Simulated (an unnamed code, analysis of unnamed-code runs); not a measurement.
## Cs_Na in Na2MoO4 (Fd-3m): charge-transition levels and formation energies

Aim: at which Fermi levels does Cs_Na in Na2MoO4 (Fd-3m) change its charge? The model is a cell of 56 host atoms with 1 Na taken out and 1 Cs put in.

Method: place-levels on PBEsol runs: charge-transition levels and formation energies with image-charge correction and potential alignment at the atomic sites; PAW set soft_1, in the unnamed code.

**1. The starting structure**

The cell holds 56 atoms: 15 Na, 1 Cs, 8 Mo and 32 O. Its edges and angles: a = 9.086 Å, b = 9.086 Å, c = 9.086 Å, α = 90.0°, β = 90.0°, γ = 90.0°. It derives from Na2MoO4 (space group Fd-3m). Nearest the centre at fractional (0.375, 0.625, 0.875): Cs14 at 0.00 Å, O54 at 2.39 Å, O44 at 2.39 Å, O25 at 2.39 Å, O34 at 2.39 Å, O50 at 2.39 Å, O30 at 2.39 Å, Na4 at 3.21 Å.

Known beforehand: the electronic dielectric constant, 2.94, and the static one, 6.43, from a response run on this crystal (DFPT, PBEsol) at that run's own cell.

The cell's shortest repeat is 9.1 Å.

**2. The runs of each charge state**

Levels follow from differences of total energies between charge states, each relaxed by itself.

Each atom starts 0.05 Å or so off its site in a random direction: a symmetric start keeps its symmetry, and would miss off-centre moves and Jahn–Teller distortions. Forces are taken at the zone centre alone. The cell holds 1 electron more than the neutral one, with a uniform background that keeps it neutral on the whole. The electron count is odd, so at least one spin is unpaired; this run locks the moment at 1 μB.

The sampling was tested on the host first: at the k-points planned (1x1x1 Gamma-centred) its energy lies 0.003 eV an atom from the dense-mesh value, under the bound of 0.02 eV set for this test; that bounds the host's error, not the defect's.

One state's input; the others differ in charge, spin, start and seed, and in occupations where the table says so.

qm1_M1.relax_smeared/input.yaml reads:

```yaml
crystal:
  lattice:
    - [9.08595436, 0.0, 0.0]
    - [0.0, 9.08595436, 0.0]
    - [0.0, 0.0, 9.08595436]
  atoms:
    - { symbol: Na, position: [0.125, 0.125, 0.125] }
    - { symbol: Na, position: [0.125, 0.625, 0.625] }
[... 1 atom line left out ...]
    - { symbol: Na, position: [0.625, 0.625, 0.125] }
[... 1 atom line left out ...]
    - { symbol: Na, position: [0.125, 0.875, 0.875] }
    - { symbol: Na, position: [0.625, 0.375, 0.875] }
[... 1 atom line left out ...]
    - { symbol: Na, position: [0.375, 0.375, 0.125] }
    - { symbol: Na, position: [0.375, 0.875, 0.625] }
[... 3 atom lines left out ...]
    - { symbol: Cs, position: [0.375, 0.625, 0.875] }
[... 3 atom lines left out ...]
    - { symbol: Mo, position: [0.0, 0.5, 0.0] }
    - { symbol: Mo, position: [0.5, 0.0, 0.0] }
    - { symbol: Mo, position: [0.5, 0.5, 0.5] }
    - { symbol: Mo, position: [0.25, 0.25, 0.75] }
    - { symbol: Mo, position: [0.25, 0.75, 0.25] }
[... 1 atom line left out ...]
    - { symbol: Mo, position: [0.75, 0.75, 0.75] }
    - { symbol: O, position: [0.36275191, 0.36275191, 0.86275191] }
[... 4 atom lines left out ...]
    - { symbol: O, position: [0.38724809, 0.61275191, 0.61275191] }
[... 3 atom lines left out ...]
    - { symbol: O, position: [0.11275191, 0.61275191, 0.88724809] }
[... 9 atom lines left out ...]
    - { symbol: O, position: [0.63724809, 0.63724809, 0.86275191] }
[... 1 atom line left out ...]
    - { symbol: O, position: [0.13724809, 0.86275191, 0.13724809] }
[... 3 atom lines left out ...]
    - { symbol: O, position: [0.38724809, 0.88724809, 0.88724809] }
[... 3 atom lines left out ...]
    - { symbol: O, position: [0.36275191, 0.63724809, 0.13724809] }
[... 1 atom line left out ...]
    - { symbol: O, position: [0.86275191, 0.63724809, 0.63724809] }
  host:
    repeats: [1, 1, 1]
    atoms:
      - { symbol: Na, position: [0.125, 0.125, 0.125] }
      - { symbol: Na, position: [0.125, 0.625, 0.625] }
      # ... 54 more atoms of the perfect host
total_charge: -1
basis:
  ecutwfc: 420
  xc_grid: 2
hamiltonian:
  xc: pbesol
  pseudopotentials: { kind: paw, paw: { folder: soft_1 }, xc_functional: pbe }
kpoints:
  mp_grid: { grid: [1, 1, 1] }
magnetization:
  spin_polarized: true
  initial_magnetization: 1
  spin_locking: { lock_magnetization: hard }
scf:
  occupations: { method: fermi_dirac, width: 0.01 }
  max_iter: 100
output:
  forces: true
  charged_corrections:
    epsilon: 2.94
    static_epsilon: 6.43
    defect_position: [0.375, 0.625, 0.875]
relax:
  f_tol: 0.01
  max_steps: 80
  random_displacement: { amplitude: 0.05, seed: 3923 }
checkpoint:
  write: "../qm1_M1.relax_smeared.run"
  compress: false
  write_wavefunctions: true
  write_every: 100000
```

Command:

```console
$ dft run input.yaml --threads 4 --pin off --max-ram 11304MiB --backend cpu --events-out ev --progress --plain --runs-dir out
```

The run of this state that the levels use, under PBEsol:

qm1_M1.point/input.yaml reads:

```yaml
crystal:
  checkpoint: "../qm1_M1.relax_smeared.run"
  host: checkpoint
total_charge: -1
basis:
  ecutwfc: 420
  xc_grid: 2
hamiltonian:
  xc: pbesol
  pseudopotentials: { kind: paw, paw: { folder: soft_1 }, xc_functional: pbe }
kpoints:
  mp_grid: { grid: [1, 1, 1] }
magnetization:
  spin_polarized: true
  initial_magnetization: 1
  spin_locking: { lock_magnetization: hard }
scf:
  occupations: { method: fermi_dirac, width: 0.01 }
  max_iter: 100
output:
  forces: true
  eigenvalues: true
  charged_corrections:
    epsilon: 2.94
    static_epsilon: 6.43
    defect_position: [0.375, 0.625, 0.875]
  eigenstates: { localisation: true }
  populations: true
  efg: {}
  band_densities: [{ bands: [v1, v1] }, { bands: [c1, c1] }]
  write_density: true
  write_potential: true
  volumetric_format: npy
  elf: true
checkpoint:
  read: "../qm1_M1.relax_smeared.run"
  write: "../qm1_M1.point.run"
  compress: false
  write_wavefunctions: false
  write_every: 100000
```

Relaxations under PBEsol at the zone centre alone; times on 4 threads of Arm Neoverse V1, shared host:

| charge | moment (μB) | occupations | outcome | steps | largest displacement against the far atoms (Å) | time |
| --- | --- | --- | --- | --- | --- | --- |
| −1 | 1 | fermi-dirac | converged | 7 | 0.41 | 100 s |
| 0 | 0 | fermi-dirac | converged | 6 | 0.36 | 28 s |

Single points under PBEsol at the zone centre alone; times on 4 threads of Arm Neoverse V1, shared host:

| charge | moment (μB) | occupations | outcome | time |
| --- | --- | --- | --- | --- |
| −1 | 1 | fermi-dirac | converged | 16 s |
| 0 | 0 | fermi-dirac | converged | 4.3 s |

Distances (Å) from Cs14 to the nearest atoms after relaxation with PBEsol:

| charge | moment (μB) | 1. | 2. | 3. | 4. | 5. | 6. |
| --- | --- | --- | --- | --- | --- | --- | --- |
| −1 | 1 | O 2.76 | O 2.76 | O 2.76 | O 2.76 | O 2.76 | O 2.76 |
| 0 | 0 | O 2.73 | O 2.73 | O 2.73 | O 2.73 | O 2.73 | O 2.73 |

**3. place-levels, PBEsol**

A charged cell interacts with its images and the background, and its potential has another zero than the host's. place-levels removes the first by a point-charge model, screened by the static dielectric constant since the ions have relaxed around the charge, and the second by comparing potentials at atoms far from the defect.

The host is a run of the defect-free crystal in the same cutoffs, grids and k-points, so that basis and sampling errors cancel in part in the differences. Its band edges come from a run of the primitive cell that searches the zone for them. Chemical potentials are energies per atom of Na (bcc) and Cs (bcc), run with the same functional and cutoff.

levels.point.yaml reads:

```yaml
host:
  run: host.point.run
  levels_from: { run: edges.point.run }
states: [qm1_M1.point.run, q0.point.run]
geometry_from:
  qm1_M1.point.run: qm1_M1.relax_smeared.run
  q0.point.run: q0.relax_smeared.run
  host.point.run: host.relax.run
chemical_potentials:
  Na:
    energy: -1475.868459
    dataset: <sha256 of the dataset>
  Cs:
    energy: -5585.927087
    dataset: "<sha256 of the dataset>"
epsilon: 2.94
static_epsilon: 6.43
vertical:
  - { from: qm1_M1.point.run, to: qm1_M1.point_neutral.run }
```

Command:

```console
$ dft place-levels levels.point.yaml -- --threads 4 --pin off --max-ram 11304MiB
```

Numbers of over 12 decimals in the logs are rounded to 6 here.

The log of the run:

```text
[... repeated set-up lines and file paths are left out, and long positions are rounded to six places ...]
(0/-1) 4.509 eV above the valence edge (+4.562 eV without the band-filling correction), in the conduction band
formation energy of charge 0: +1.486 eV with the Fermi level at the valence edge
formation energy of charge -1: +5.995 eV with the Fermi level at the valence edge
vertical -1 to 0: no energy, since no alignment is typed
  the change from vertical[0].from (qm1_M1.point.run) to vertical[0].to (qm1_M1.point_neutral.run): by its potential at epsilon 2.94 it stands at 0.373 0.620 0.872, with an rms radius of about 4.8 Å (2.8 2.8 2.8 Å across the planes of the cell's vectors); [...]
  edges by pbesol of host.levels_from (edges.point.run), its mesh sampled to repeats of 32.12 Å (the valence edge -0.006 eV and the conduction edge -0.022 eV from those of the host's own run), gap 4.450 eV; the host is sampled to repeats of 9.09 Å
  the defect's cells are sampled to repeats of 9.09 Å, like sampling
  charge 0: +0.000 eV for its dipole among its images, +0.000 omitted
  charge -1: -84875.6241 eV with its correction of -0.223 eV, at epsilon 6.43, aligned at sites: +0.5726 eV, mean over 29 atomic sites at or beyond 4.54 Å from the defect at [0.3750, 0.6250, 0.8750], with +0.000000 for the charge's moments and without [...]
  of states[1] (q0.point.run): its only k-point is the zone centre, where a defect's energies can be off by tenths of an eV or more: see "From the zone centre to a mesh" in the quickstart; [...]
  of states[0] (qm1_M1.point.run): it parts from the run at its places by a charge that spreads by about 2.8 Å along one vector (1.6 Å or more is wide), by its potential at epsilon 2.94, taken for that of held ions (one typed too small widens it), where the [...]
  of vertical[0].from (qm1_M1.point.run): its only k-point is the zone centre, where a defect's energies can be off by tenths of an eV or more: see "From the zone centre to a mesh" in the quickstart; stability_check_not_made; [...]
  of vertical[0].to (qm1_M1.point_neutral.run): its only k-point is the zone centre, where a defect's energies can be off by tenths of an eV or more: see "From the zone centre to a mesh" in the quickstart
```

Elapsed: 0.22 s, on 4 threads of Arm Neoverse V1, shared host.

Levels between the charges placed, in eV above the valence top:

|  | gap (eV) | (0/−1) |
| --- | --- | --- |
| PBEsol | 4.45 | 4.51 |

Corrections by state:

| charge | moment (μB) | image terms and alignment (eV) | band filling (eV) | ε used | over the lowest of its charge, as the program ranks them, band filling apart (eV) |
| --- | --- | --- | --- | --- | --- |
| 0 | 0.0 | 0.000 | - | - | 0.000 |
| −1 | 1.0 | -0.223 | -0.053 | 6.43 | 0.000 |

The charged structures listed were also run neutral, and place-levels reads from each pair, by the potential or the spins, how wide the charge is by which they differ; that can be the carrier of either run.

| charge | rms radius (Å) | spread where it is widest against the cell (Å) | wide from (Å) | reading |
| --- | --- | --- | --- | --- |
| −1 | 4.8 | 2.77 | 1.57 | wide |

The neutral runs of these pairs need not share the spin of the lowest neutral state, and very wide values only mean spread over the cell.

From the program's caveats on the states, each cut to its opening words:

- charge 0, −1 (1 μB): its only k-point is the zone centre, where a defect's energies can be off by tenths of an eV or more
- charge 0: its alignment with the host at atomic sites is doubtful: the mean over the far sites moves by -0.1350 eV from their farther parts to their nearer, more than [...]
- charge −1 (1 μB): it parts from the run at its places by a charge that spreads by about 2.8 Å along one vector (1.6 Å or more is wide), by its potential at epsilon 2.94, taken [...]
- charge −1 (1 μB): a band-filling correction moves a carrier to the host's band edge, which changes its energy by -0.053 eV
- charge −1 (1 μB): its alignment with the host at atomic sites is doubtful: the mean over the far sites moves by -0.0597 eV from their farther parts to their nearer, more than [...]
- charge −1 (1 μB): flagged: stability check not made

Formation energies (eV), elemental references (Δμ(Na) = 0.00 eV, Δμ(Cs) = 0.00 eV):

| charge | Fermi level at the valence top | at the conduction bottom |
| --- | --- | --- |
| 0 | 1.49 | 1.49 |
| −1 | 5.99 | 1.54 |

**4. Summary of results**

```yaml
gap_of_the_host: 4.45 eV (PBEsol)
level_0_minus_1: 4.51 eV above the valence top, past the conduction bottom (4.56 eV above the valence top without the band-filling term)
lowest_of_the_charges_placed_just_above_the_valence_top_0p02_ev: 0
lowest_of_the_charges_placed_just_below_the_conduction_bottom_0p02_ev: 0
lowest_formation_energy_at_mid_gap_of_the_charges_run_elemental_references: 1.49 eV
```

In words: Of the charges placed (−1 and 0), 0 is the lowest from 0.02 eV above the valence top to 0.02 eV below the conduction bottom, a gap of 4.45 eV. Charges above 0 were not placed, so these runs say nothing of levels that involve them. States placed: 0 at 0 μB; −1 at 1 μB. Other spin states or structures, where not listed, weren't placed. The program finds carriers beyond a band edge of the host and adds a band-filling term at charge −1 (-0.05 eV); steps to such a charge show no bound level, and a defect level inside a band would be read the same way. Cs is taken at its element; compounds, which aren't counted here, bound the chemical potentials and would shift these formation energies. The program doubts the alignment of potentials for at least one state, a sign that the cell is small. What this leaves open: sampling at the zone centre alone can move energies of charged and open-shell states by tenths of an eV or more in cells of this size; PBEsol makes the gap too small and tends to spread out bound carriers; where a gas molecule sets a chemical potential or the host's formation energy, its binding is uncorrected; spin–orbit coupling, which can matter with heavy atoms, is left out.

[Logs are printed without paths, hosts, clocks, repeated set-up lines and the standing remarks that a program may print on its own settings, such as how far it seeks lower states.]

[Hosts, paths, dates, database ids (printed as entryN), source tags and the programs' standing remarks are cut or masked in the printed files.]

[Where a table of states has a column of steps, it counts the stored structures, which are thinned; the runs took as many ionic steps or more.]

[A defect's name tells the site on which it was built; relaxed atoms can leave that site.]

[For some hosts the program warned that the k-mesh of the response run may be too coarse for force constants and the static dielectric constant; such warnings are not shown here.]
